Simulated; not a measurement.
# Self-trapping of an added hole in CsBr (Pm-3m), part 2 of 2

Aim: find out whether an added hole stays on a pair of Br atoms pulled together in CsBr (Pm-3m) by distorting the lattice there, how its energy compares with the band edge, and how the answer depends on the level of theory. The model is a cell of 54 host atoms.

Plane-wave PAW DFT, PBE0 form with 0.336 exact exchange; relaxation of all atoms of a supercell at fixed charge in a uniform background; PAW set soft_1.

So far. Step 2 (Relaxation with the hole, PBE0 (α = 0.336)): Largest moments: 0.40 μB on Br28, 0.40 μB on Br10 and 0.01 μB on Br46. The sizes of the moments in the atoms' spheres add to about 0.8 μB, shared by 2.1 atoms in effect, 98 % of it within 3.2 Å of the largest: the carrier is localised at or next to the trial site.

In doubt: the hybrid run may have settled on a false gap or state (in some of the runs), so the values of those runs are not to be relied on; a hybrid run on one k-point (step 4), which bears on gaps, levels and energies.

## 3. The states that it is compared with

Its energy has a meaning only beside the cell without the carrier and the carrier left in the undistorted cell, under the same functional.

Times on 4 threads of Arm Neoverse V1, shared host:

```tsv
charge	start	kind	largest moment on one atom (μB)	time
0	ideal sites	relaxation	-	4.2 min
+1	ideal sites	single point, state in doubt	0.04	16 min
```

Distances from Br28, which holds the largest moment, without and with the hole:

```tsv
atom	without (Å)	with (Å)	change (Å)
Br10	4.39	2.86	-1.53
Cs35	3.80	3.66	-0.14
Cs29	3.80	3.66	-0.14
Cs27	3.80	3.66	-0.14
Cs33	3.80	3.66	-0.14
```

The hole binds Br28 and Br10 into a pair, 4.39 Å apart without it and 2.86 Å with it.

## 4. States in the gap, PBE0 (α = 0.336)

A single point on the relaxed atoms asks for the levels and how far each is spread.

File qp1_M1_trap.hyb/input.yaml:

```yaml
crystal:
  checkpoint: "../qp1_M1_trap.hrelax.run"
  host: checkpoint
total_charge: 1
basis:
  ecutwfc: 420
  xc_grid: 2
hamiltonian:
  xc: { preset: pbe0, exx: 0.336 }
  pseudopotentials: { kind: paw, paw: { folder: soft_1 } }
kpoints:
  mp_grid: { grid: [1, 1, 1] }
magnetization:
  spin_polarized: true
  initial_magnetization: 1
  spin_locking: { lock_magnetization: hard }
scf:
  occupations: { method: fixed }
  max_iter: 100
output:
  forces: true
  charged_corrections:
    epsilon: 2.98
    static_epsilon: 12.13
    defect_position: [0.333333, 0.5, 0.5]
  eigenvalues: true
  eigenstates: { localisation: true }
  populations: true
  efg: {}
  write_density: true
  write_potential: true
  volumetric_format: npy
checkpoint:
  read: "../qp1_M1_trap.hrelax.run"
  write: "../qp1_M1_trap.hyb.run"
  compress: false
  write_wavefunctions: true
  write_every: 100000
```

The run is started by

```sh
$ dft run input.yaml --threads 4 --pin off --max-ram 17899MiB --backend cpu --events-out ev --progress --plain --runs-dir out
```

Numbers of over 12 decimals in the logs are rounded to 6 here.

The log of the run:

```text
[...]
crystal.checkpoint: the structure is that of <dir>, a `relax` run, at its step 4: its result, under {"exchange":"pbe","correlation":"pbe","exx":{"coeff":0.336,"omega":null}} at a charge of 1 e; 54 atoms read, 2 with a starting moment; [...]
Cs: output.efg is read without spin–orbit coupling, which moves field gradients at and beside such atoms by some per cent and up to a factor of two; PAW files take it under magnetization.noncollinear and magnetization.spin_orbit
[...]
Crystal: 54 atoms, lattice volume = 2278.572 Å³
Basis set: ecut = 420 eV, 44395 PW (Γ), exchange–correlation on 180×180×180 points (8 copies of the dense FFT grid, shifted against one another)
Bands: 270, of which v1, the nominal top of the filled ones, is band 216 counted from 1 (215 counted from 0)
Symmetry: 1 space group operations
[...]
k-points: 1
[...]
Stability of the state it starts from, as read at its close in the collinear treatment: not read, because the functional holds exact exchange (a hybrid, or Hartree-Fock), whose exchange loop this test does not read (fock_operator); its run was given moments
[...]
Frozen-core exchange: fock
[...]
SCF iter   2: F=-228572.301950 eV  HF=-228572.301950 eV  |F-HF|=5.82e-10  |Δ(HF+E_count)|=  4.66e-10  Δρ=2.05e-7 (↑2.05e-7 ↓1.99e-7)  dr2=1.10e-9  dr2_m=1.60e-10  M=1.000 μB ∫|m|=1.127 μB  ethr=1.74e-12 (applied; sched 1.00e-12)  ⟨swp⟩=13.5  Hψ=1291  notcnv=0
SCF 1 converged in 2 iterations: F = -228572.301950 eV  dr2 = 1.10e-9
[...]
hybrid outer 1: dexx = +1.378e-10 eV, tail = 2.97e-9 eV
[...]
atom  27  Cs V_zz =    -1.328777   η = 0.2872   by run symmetry: allowed
[...]
atom  28  Br V_zz =   +52.219297   η = 0.0003   by run symmetry: allowed
[...]
atom  29  Cs V_zz =    -1.260191   η = 0.3244   by run symmetry: allowed
[...]
atom  30  Br V_zz =    +0.903655   η = 0.9807   by run symmetry: allowed
[...]
atom  33  Cs V_zz =    -1.367637   η = 0.3260   by run symmetry: allowed
[...]
atom  35  Cs V_zz =    -1.258055   η = 0.3181   by run symmetry: allowed
[...]
--- Charged-cell corrections in eV (Makov–Payne, q = +1.000 e, ε = 2.980 of the electrons, 12.130 with the ions) ---
[...]
E_corr1          = +0.520942  (monopole, q²α_M/2εL)
  F Makov-Payne    = n/a  (the rows are of the electrons' constant alone; dft place-levels tells what screens the charge)
[...]
--- Band table (eV) ---
[...]
--- Löwdin populations: 54 sites ---
  site symbol       q [e]    m [muB]
     0     Cs      8.2311    -0.0000
     1     Br      7.7029    -0.0000
  [... 1 atom left out ...]
     3     Br      7.7039     0.0004
  [... 5 atoms left out ...]
     9     Br      7.3218     0.4934
  [... 1 atom left out ...]
    11     Br      7.7039     0.0003
  [... 13 atoms left out ...]
    25     Br      7.7039     0.0003
    26     Cs      8.2351    -0.0013
    27     Br      7.3217     0.4938
    28     Cs      8.2352    -0.0013
    29     Br      7.7039     0.0004
  [... 2 atoms left out ...]
    32     Cs      8.2349    -0.0013
  [... 1 atom left out ...]
    34     Cs      8.2352    -0.0013
  [... 19 atoms left out ...]
  spilling = 0.003740 (of n_electrons = 431.000000)
[key lines of the parts left out:]
Magnetization: 1.0000 μB (216.0000 up, 215.0000 down)
Free energy (F): -228572.301950 eV
Fermi energy:    0.977747 (↑ 0.977624, ↓ 0.977747) eV
```

Wall time 7.9 min (4 threads of Arm Neoverse V1, shared host); peak memory 5.8 GiB; 30 min of CPU time.

From eigenstates.tsv, first k-point; energies on the run's zero. The participation number counts the atoms that a state is spread over, of 54; bands count from 0.

```tsv
spin	band	energy (eV)	occupation	participation	largest share on	share
down	209	0.909	1.00	14.8	Br38	0.11
down	210	0.917	1.00	8.1	Br44	0.15
down	211	0.918	1.00	8.1	Br40	0.15
down	212	0.950	1.00	20.2	Br40	0.09
down	213	0.950	1.00	20.0	Br44	0.09
down	214	0.978	1.00	19.1	Br40	0.07
down	215	3.977	0.00	2.2	Br10	0.47
down	216	7.707	0.00	50.4	Br46	0.03
down	217	8.466	0.00	47.8	Cs33	0.03
down	218	8.476	0.00	46.0	Cs15	0.03
down	219	8.912	0.00	27.5	Br46	0.10
up	210	0.909	1.00	14.8	Br38	0.11
up	211	0.916	1.00	8.1	Br44	0.15
up	212	0.917	1.00	8.1	Br40	0.15
up	213	0.949	1.00	20.2	Br40	0.09
up	214	0.950	1.00	20.0	Br44	0.09
up	215	0.978	1.00	19.1	Br40	0.07
up	216	7.696	0.00	49.7	Br46	0.03
up	217	8.467	0.00	47.8	Cs31	0.03
up	218	8.471	0.00	45.9	Cs15	0.03
up	219	8.868	0.00	27.3	Br46	0.10
up	220	8.956	0.00	31.8	Cs15	0.06
```

Under PBE0 form with 0.336 exact exchange at the zone centre alone, the highest filled state is spin down, spread over 19 of 54 atoms, and the lowest empty one, 3.00 eV above it, is spin down, spread over 2 of 54 atoms.

Valence electrons by atom (Löwdin), nearest atoms first, with the excess over far atoms of the same element, which can also hold differences between inequivalent host sites (the log counts sites from 0):

```tsv
atom	distance from the centre (Å)	electrons	excess
Br28	1.42	7.322	-0.381
Br10	1.44	7.322	-0.381
Cs27	3.37	8.235	0.006
Cs35	3.37	8.235	0.006
Cs33	3.37	8.235	0.006
Cs29	3.37	8.235	0.006
Br30	4.85	7.704	0.001
Br4	4.85	7.704	0.001
```

The largest moments in the atoms' spheres: Br28 0.40, Br10 0.40, Br46 0.01, Cs27 0.00, Cs35 0.00, Cs29 0.00 μB.

Contact couplings A = (2/3) μ0 ge μB gN μN ρs / (2S h), for each element's most abundant magnetic isotope:

```tsv
atom	isotope	distance from the centre (Å)	contact spin density (e/Å³)	A (MHz)
Br10	79Br	1.44	1.64	273.7
Br28	79Br	1.42	1.64	272.5
Cs35	133Cs	3.37	-0.0595	-5.2
Cs27	133Cs	3.37	-0.0595	-5.2
Cs29	133Cs	3.37	-0.0592	-5.2
Cs33	133Cs	3.37	-0.0587	-5.1
Br46	79Br	6.57	0.0136	2.3
Cs9	133Cs	5.47	0.00613	0.5
Cs11	133Cs	5.47	0.00599	0.5
Cs17	133Cs	5.47	0.00593	0.5
```

Spin density in the ac plane at fractional y = 0.500, through the centre, with atoms of Br within 0.45 Å of it.

Ten even steps from '0' (-0.02 e/Å³) to '9' (0.21 e/Å³), each cell a mean:
```
0000000000000000000000000000000000000
0000000000000000000000000000000000000
0000000000000000000000000000000000000
0000000000000000000000000000000000000
0000000000000000000000000000000000000
0000000000000000000000000000000000000
0000000000000000000000000000000000000
0000000000000000000000000000000000000
0000000000000000000000000000000000000
0000111001100011001110000000000000000
0001123203410133113311000000000000000
0011269607930298049631100000000000000
0001247406830276137521100000000000000
0001112102210122012211000000000000000
0000000000000000000000000000000000000
0000000000000000000000000000000000000
0000000000000000000000000000000000000
0000000000000000000000000000000000000
0000000000000000000000000000000000000
0000000000000000000000000000000000000
0000000000000000000000000000000000000
0000000000000000000000000000000000000
0000000000000000000000000000000000000
0000000000000000000000000000000000000
```
Columns run along a (13.2 Å), rows up along c (13.2 Å). Atoms in or near the plane, at fractional coordinates: Br at (0.16, 0.17), Br at (0.22, 0.50), Br at (0.17, 0.83), Br at (0.50, 0.17), Br at (0.44, 0.50), Br at (0.50, 0.83), Br at (0.83, 0.17), Br at (0.83, 0.50), Br at (0.83, 0.83).

Electrostatic potential energy in the ac plane at fractional y = 0.500, through the centre, with atoms of Br within 0.45 Å of it. With pseudopotentials it is smooth inside the atoms' cores, unlike the true potential.

Values in eV, 13 rows by 16 columns, each cell a mean:
```
  7   8   8   8   8   7   8   8   8   8   7   7   8   8   8   7
  9   3 -27 -13   8   9   7 -17 -25   5   9   8  -7 -33  -4   8
  9  -1 -42 -24   7   9   7 -29 -39   2   9   8 -12 -42  -8   9
  7   8   6   7   8   8   8   7   6   8   7   8   8   7   8   8
  7   7   8   8   8   7   8   8   8   7   7   7   8   9   8   7
  7   7   4 -13  -3   6  -6 -12   5   7   7   8   1 -14   3   8
  8   7  -8 -52 -29   3 -36 -50  -2   7   8   8 -19 -53 -12   8
  7   7   6  -3   2   7   1  -2   6   7   7   8   5  -2   6   8
  7   8   8   8   8   7   8   9   8   7   7   7   8   9   8   7
  8   7   1   5   8   8   8   4   2   8   8   8   6   2   7   8
  9  -3 -49 -29   7   9   6 -35 -46   1   9   8 -17 -51 -11   9
  8   5 -16  -5   8   8   8  -8 -14   6   8   8  -1 -20   1   8
  7   8   9   8   7   7   7   9   9   8   7   7   8   9   8   7
```
Columns run along a (13.2 Å; values clipped at the 3rd and 97th percentile), rows up along c (13.2 Å). Atoms in or near the plane, at fractional coordinates: Br at (0.16, 0.17), Br at (0.22, 0.50), Br at (0.17, 0.83), Br at (0.50, 0.17), Br at (0.44, 0.50), Br at (0.50, 0.83), Br at (0.83, 0.17), Br at (0.83, 0.50), Br at (0.83, 0.83).

Valence density in the ac plane at fractional y = 0.500, through the centre, with atoms of Br within 0.45 Å of it. It is the smooth field of the valence electrons, not physical close to the nuclei.

Ten even steps from '0' (0.0 e/Å³) to '9' (1.1 e/Å³), each cell a mean:
```
0000000000000000000000000000000000000
0000112110000000012110000000012211000
0002578741000001368852100001368873100
0014962883100003793595100002694297200
0014974883100002794695100001597696200
0001467631000001357742000000246652100
0000011100000000011110000000001110000
0000000000000000000000000000000000000
0000000000000000000000000000000000000
0000001222100012221000000000012211000
0000014898521248985200000001368873100
0000038615842386159410000002693297200
0000037868832378688310000001597696200
0000013575310135663100000000246642100
0000000111000001110000000000001100000
0000000000000000000000000000000000000
0000000000000000000000000000000000000
0000123210000000123211000000112221000
0002689852000001489973100001378874100
0014950793100003881396200002693197200
0013887973000002697894100001597696200
0001355421000001245531000000246642000
0000001000000000001100000000001100000
0000000000000000000000000000000000000
```
Columns run along a (13.2 Å), rows up along c (13.2 Å). Atoms in or near the plane, at fractional coordinates: Br at (0.16, 0.17), Br at (0.22, 0.50), Br at (0.17, 0.83), Br at (0.50, 0.17), Br at (0.44, 0.50), Br at (0.50, 0.83), Br at (0.83, 0.17), Br at (0.83, 0.50), Br at (0.83, 0.83).

Uncorrected and at zero smearing, the relaxed cell lies 0.97 eV below the carrier in the undistorted cell.

This is not yet the binding energy: the image correction is missing, and with exact exchange at one k-point the spread carrier of the reference is itself shifted by a finite-cell term.

## 5. Placing the level against the band edges

A charged cell interacts with its images and has another zero of potential than the host, so place-levels corrects and aligns it with a run of the defect-free crystal.

File levels.hyb.yaml:

```yaml
host:
  run: host.hyb.run
states: [qp1_M1_trap.hyb.run, q0_ideal.hyb.run, q0_M2_trap.hyb.run]
geometry_from:
  qp1_M1_trap.hyb.run: qp1_M1_trap.hrelax.run
  q0_ideal.hyb.run: q0_ideal.hrelax.run
  q0_M2_trap.hyb.run: q0_M2_trap.hrelax.run
chemical_potentials: {}
```

The run is started by

```sh
$ dft place-levels levels.hyb.yaml -- --threads 4 --pin off --max-ram 17899MiB
```

The log of the run:

```text
[...]
(+1/0) 0.954 eV above the valence edge, 5.831 eV under the conduction edge
formation energy of charge +1: -0.954 eV with the Fermi level at the valence edge
formation energy of charge 0: -0.000 eV with the Fermi level at the valence edge
  edges by {"exchange":"pbe","correlation":"pbe","exx":{"coeff":0.336,"omega":null}}, gap 6.785 eV; the host is sampled to repeats of 13.16 Å
  the defect's cells are sampled to repeats of 13.16 Å, like sampling
  charge +1: -228572.1585 eV with its correction of +0.143 eV, at epsilon 12.13, aligned at sites: +0.0155 eV, mean over 32 atomic sites at or beyond 6.58 Å from the defect at [0.3333, 0.5000, 0.5000], with +0.000000 for the charge's moments and without [...]
  charge +1: by its spins about the atoms it stands at 0.333 0.500 0.500, with an rms radius of about 2.0 Å (1.7 0.7 0.7 Å across the planes of the cell's vectors)
  charge 0: +0.000 eV for its dipole among its images, +0.000 omitted
  charge 0: states[2] (q0_M2_trap.hyb.run) stands 5.189 eV higher, with a moment of 2.00 μB against 0.00
  of the host: (host) hybrid's levels can ripple along a path where its exchange mesh is coarse, and an extremum then takes the crest, of which none of its warnings tells: converge the edges in the exchange mesh (kpoints.mp_grid)
  of states[0] (qp1_M1_trap.hyb.run): its energy less the host's errs by more the larger the cell: their exchange is not summed between the same points (point_sum); [...]
  of states[1] (q0_ideal.hyb.run): its only k-point is the zone centre, where a defect's energies can be off by tenths of an eV or more: see "From the zone centre to a mesh" in the quickstart; [...]
  of states[2] (q0_M2_trap.hyb.run): its energy less the host's errs by more the larger the cell: their exchange is not summed between the same points (point_sum); [...]
```

Elapsed: 0.21 s, on 4 threads.

Counted from the neutral cell, this state lies 0.95 eV below a free hole at the valence top.

## 6. Koopmans check

With the atoms held, the hole is filled again. If the energy is linear in the filling of the trapped state, its one-particle level equals the difference of the two total energies; the miss tells whether the cure for self-interaction is too weak or too strong.

File vertical.hyb.yaml:

```yaml
host:
  run: host.hyb.run
states: [qp1_M1_trap.hyb.run, q0_ideal.hyb.run, q0_M2_trap.hyb.run]
geometry_from:
  qp1_M1_trap.hyb.run: qp1_M1_trap.hrelax.run
  q0_ideal.hyb.run: q0_ideal.hrelax.run
  q0_M2_trap.hyb.run: q0_M2_trap.hrelax.run
  qp1_M1_trap.hyb.at_q0.run: qp1_M1_trap.hrelax.run
chemical_potentials: {}
epsilon: 2.98
static_epsilon: 12.13
vertical:
  - { from: qp1_M1_trap.hyb.run, to: qp1_M1_trap.hyb.at_q0.run, alignment: { sites: { defect_position: [0.333333, 0.5, 0.5] } } }
```

The run is started by

```sh
$ dft place-levels vertical.hyb.yaml -- --threads 4 --pin off --max-ram 17899MiB
```

The log of the run:

```text
[...]
(+1/0) 0.954 eV above the valence edge, 5.831 eV under the conduction edge
formation energy of charge +1: -0.954 eV with the Fermi level at the valence edge
formation energy of charge 0: -0.000 eV with the Fermi level at the valence edge
vertical +1 to 0: -3.761 eV against the conduction edge, +3.024 eV against the valence edge
  from vertical[0].from (qp1_M1_trap.hyb.run) to vertical[0].to (qp1_M1_trap.hyb.at_q0.run): correction +0.262 eV (with +0.000 eV of the moments' energy among images, +0.000 omitted), at epsilon 2.98, the first's at 12.13; [...]
  one-particle level at charge +1: +2.764 eV over the valence edge, correction -0.276 eV
  of that level: its mesh has one k-point along a cell vector, or a list of points, so that it can be tenths of an eV off: output.eigenstates.nscf_kmesh removes part of the error, and two divisions an axis in kpoints.mp_grid remove most of it
  one-particle level at charge 0: +3.263 eV over the valence edge, correction +0.800 eV
[...]
the defect's cells are sampled to repeats of 13.16 Å, like sampling
[...]
charge +1: by its potential at epsilon 2.98 it stands at 0.332 0.500 0.500, with an rms radius of about 1.6 Å (1.6 0.0 0.0 Å across the planes of the cell's vectors)
  charge 0: +0.000 eV for its dipole among its images, +0.000 omitted
[...]
of vertical[0].from (qp1_M1_trap.hyb.run): its only k-point is the zone centre, where a defect's energies can be off by tenths of an eV or more: see "From the zone centre to a mesh" in the quickstart; [...]
  of vertical[0].to (qp1_M1_trap.hyb.at_q0.run): its only k-point is the zone centre, where a defect's energies can be off by tenths of an eV or more: see "From the zone centre to a mesh" in the quickstart; [...]
```

Wall time 0.33 s (4 threads).

For the trial state:

```tsv
vertical level from total energies (eV)	its correction (eV)	one-particle level at charge +1 (eV)	at charge 0 (eV)
3.02	0.26	2.76	3.26
```

All above the valence top and corrected for the images. The level at charge +1 misses the vertical level by 0.26 eV, less than the image corrections that enter it (-0.28 eV on the one-particle level, 0.26 eV on the vertical one), so the test is rough.

## 7. Relaxing again with PBE

The relaxed structure is now handed to a plain semilocal functional and relaxed again, to see what is left without exact exchange or U. The start is the structure of PBE0 (α = 0.336).

File qp1_M1_trap.semirelax/input.yaml:

```yaml
crystal:
  checkpoint: "../qp1_M1_trap.hrelax.run"
  host: checkpoint
total_charge: 1
basis:
  ecutwfc: 420
  xc_grid: 2
hamiltonian:
  xc: pbe
  pseudopotentials: { kind: paw, paw: { folder: soft_1 } }
kpoints:
  mp_grid: { grid: [1, 1, 1] }
magnetization:
  spin_polarized: true
  initial_magnetization: 1
  spin_locking: { lock_magnetization: hard }
scf:
  occupations: { method: fermi_dirac, width: 0.01 }
  max_iter: 100
output:
  forces: true
  charged_corrections:
    epsilon: 2.98
    static_epsilon: 12.13
    defect_position: [0.333333, 0.5, 0.5]
relax:
  f_tol: 0.02
  max_steps: 60
  escape_saddle: false
checkpoint:
  read: "../qp1_M1_trap.hrelax.run"
  write: "../qp1_M1_trap.semirelax.run"
  compress: false
  write_wavefunctions: true
  write_every: 100000
```

The run is started by

```sh
$ dft run input.yaml --threads 4 --pin off --max-ram 17899MiB --backend cpu --events-out ev --progress --plain --runs-dir out
```

The job ended after 1.7 min (4 threads; peak memory 3.6 GiB; 6.8 min of CPU time).

The relaxation took 4 steps and gained 0.02 eV.

From the single point at the end of this step. Largest moments: 0.38 μB on Br28, 0.38 μB on Br10 and 0.02 μB on Br46. The sizes of the moments in the atoms' spheres add to about 0.8 μB, shared by 2.3 atoms in effect, 93 % of it within 3.2 Å of the largest: the carrier is localised at or next to the trial site.

Uncorrected, this state lies 0.21 eV above the carrier in the undistorted cell, so it isn't favoured at this level.

The energy against the free carrier goes from -0.95 eV (PBE0 (α = 0.336)) to 0.38 eV, and the gap from 6.78 to 4.26 eV.

## 8. All levels of theory side by side

```tsv
level of theory	atoms	gap (eV)	atoms that share the moment	localised	energy against the free hole (eV)	Koopmans miss (eV)	time for the trial state
PBE0 (α = 0.336) †	relaxed	6.78	2.1	yes	-0.95	-0.26	42 min
PBE	relaxed	4.26	2.3	yes	0.38	-	2.4 min
```

† Here the hybrid relaxation or its single point carries a warning about the state that it reached (a narrow gap in its semilocal warm-up or between frontier levels), so a lower state with the carrier may exist.

## 9. Summary of results

| Item | Value |
| --- | --- |
| carrier localised (PBE) | yes |
| state found, lowest state in doubt (PBE0 (α = 0.336)) | localised |

In words: With PBE0 (α = 0.336) the hole is localised, shared by Br28 and Br10, and lies 0.95 eV below the free carrier: a stable small polaron at this level. The hybrid relaxation or its single point carries a warning about the state that it reached (a narrow gap in its semilocal warm-up or between frontier levels), so a lower state with the carrier may exist; the numbers describe the state found. The hole binds Br28 and Br10 into a pair, 4.39 Å apart without it and 2.86 Å with it (PBE0 (α = 0.336)). It stays localised at every relaxed level of theory in the table, while the energy, each against its own band edge, runs from -0.95 to 0.38 eV. With PBE the localised state lies above the free carrier, so it is only metastable there. The Koopmans misses (0.26 eV with PBE0 (α = 0.336)) allow no firm verdict on self-interaction, since a miss is smaller than the correction that enters it. A relaxation step took 8.5 min with PBE0 (α = 0.336) and 26 s with PBE. The point with the carrier in the undistorted cell ran without the search for lower states. One trial site was relaxed, so another site or form can lie lower. Limits: sampling at the zone centre alone can move energies of charged and open-shell states by tenths of an eV or more in cells of this size; spin–orbit coupling, which can matter with heavy atoms, is left out.

[Logs are printed without paths, hosts, clocks, repeated set-up lines and the standing remarks that a program may print on its own settings, such as how far it seeks lower states.]

[Hosts, paths, dates, database ids (printed as entryN), source tags and the programs' standing remarks are cut or masked in the printed files.]

[For some hosts the program warned that the k-mesh of the response run may be too coarse for force constants and the static dielectric constant; such warnings are not shown here.]
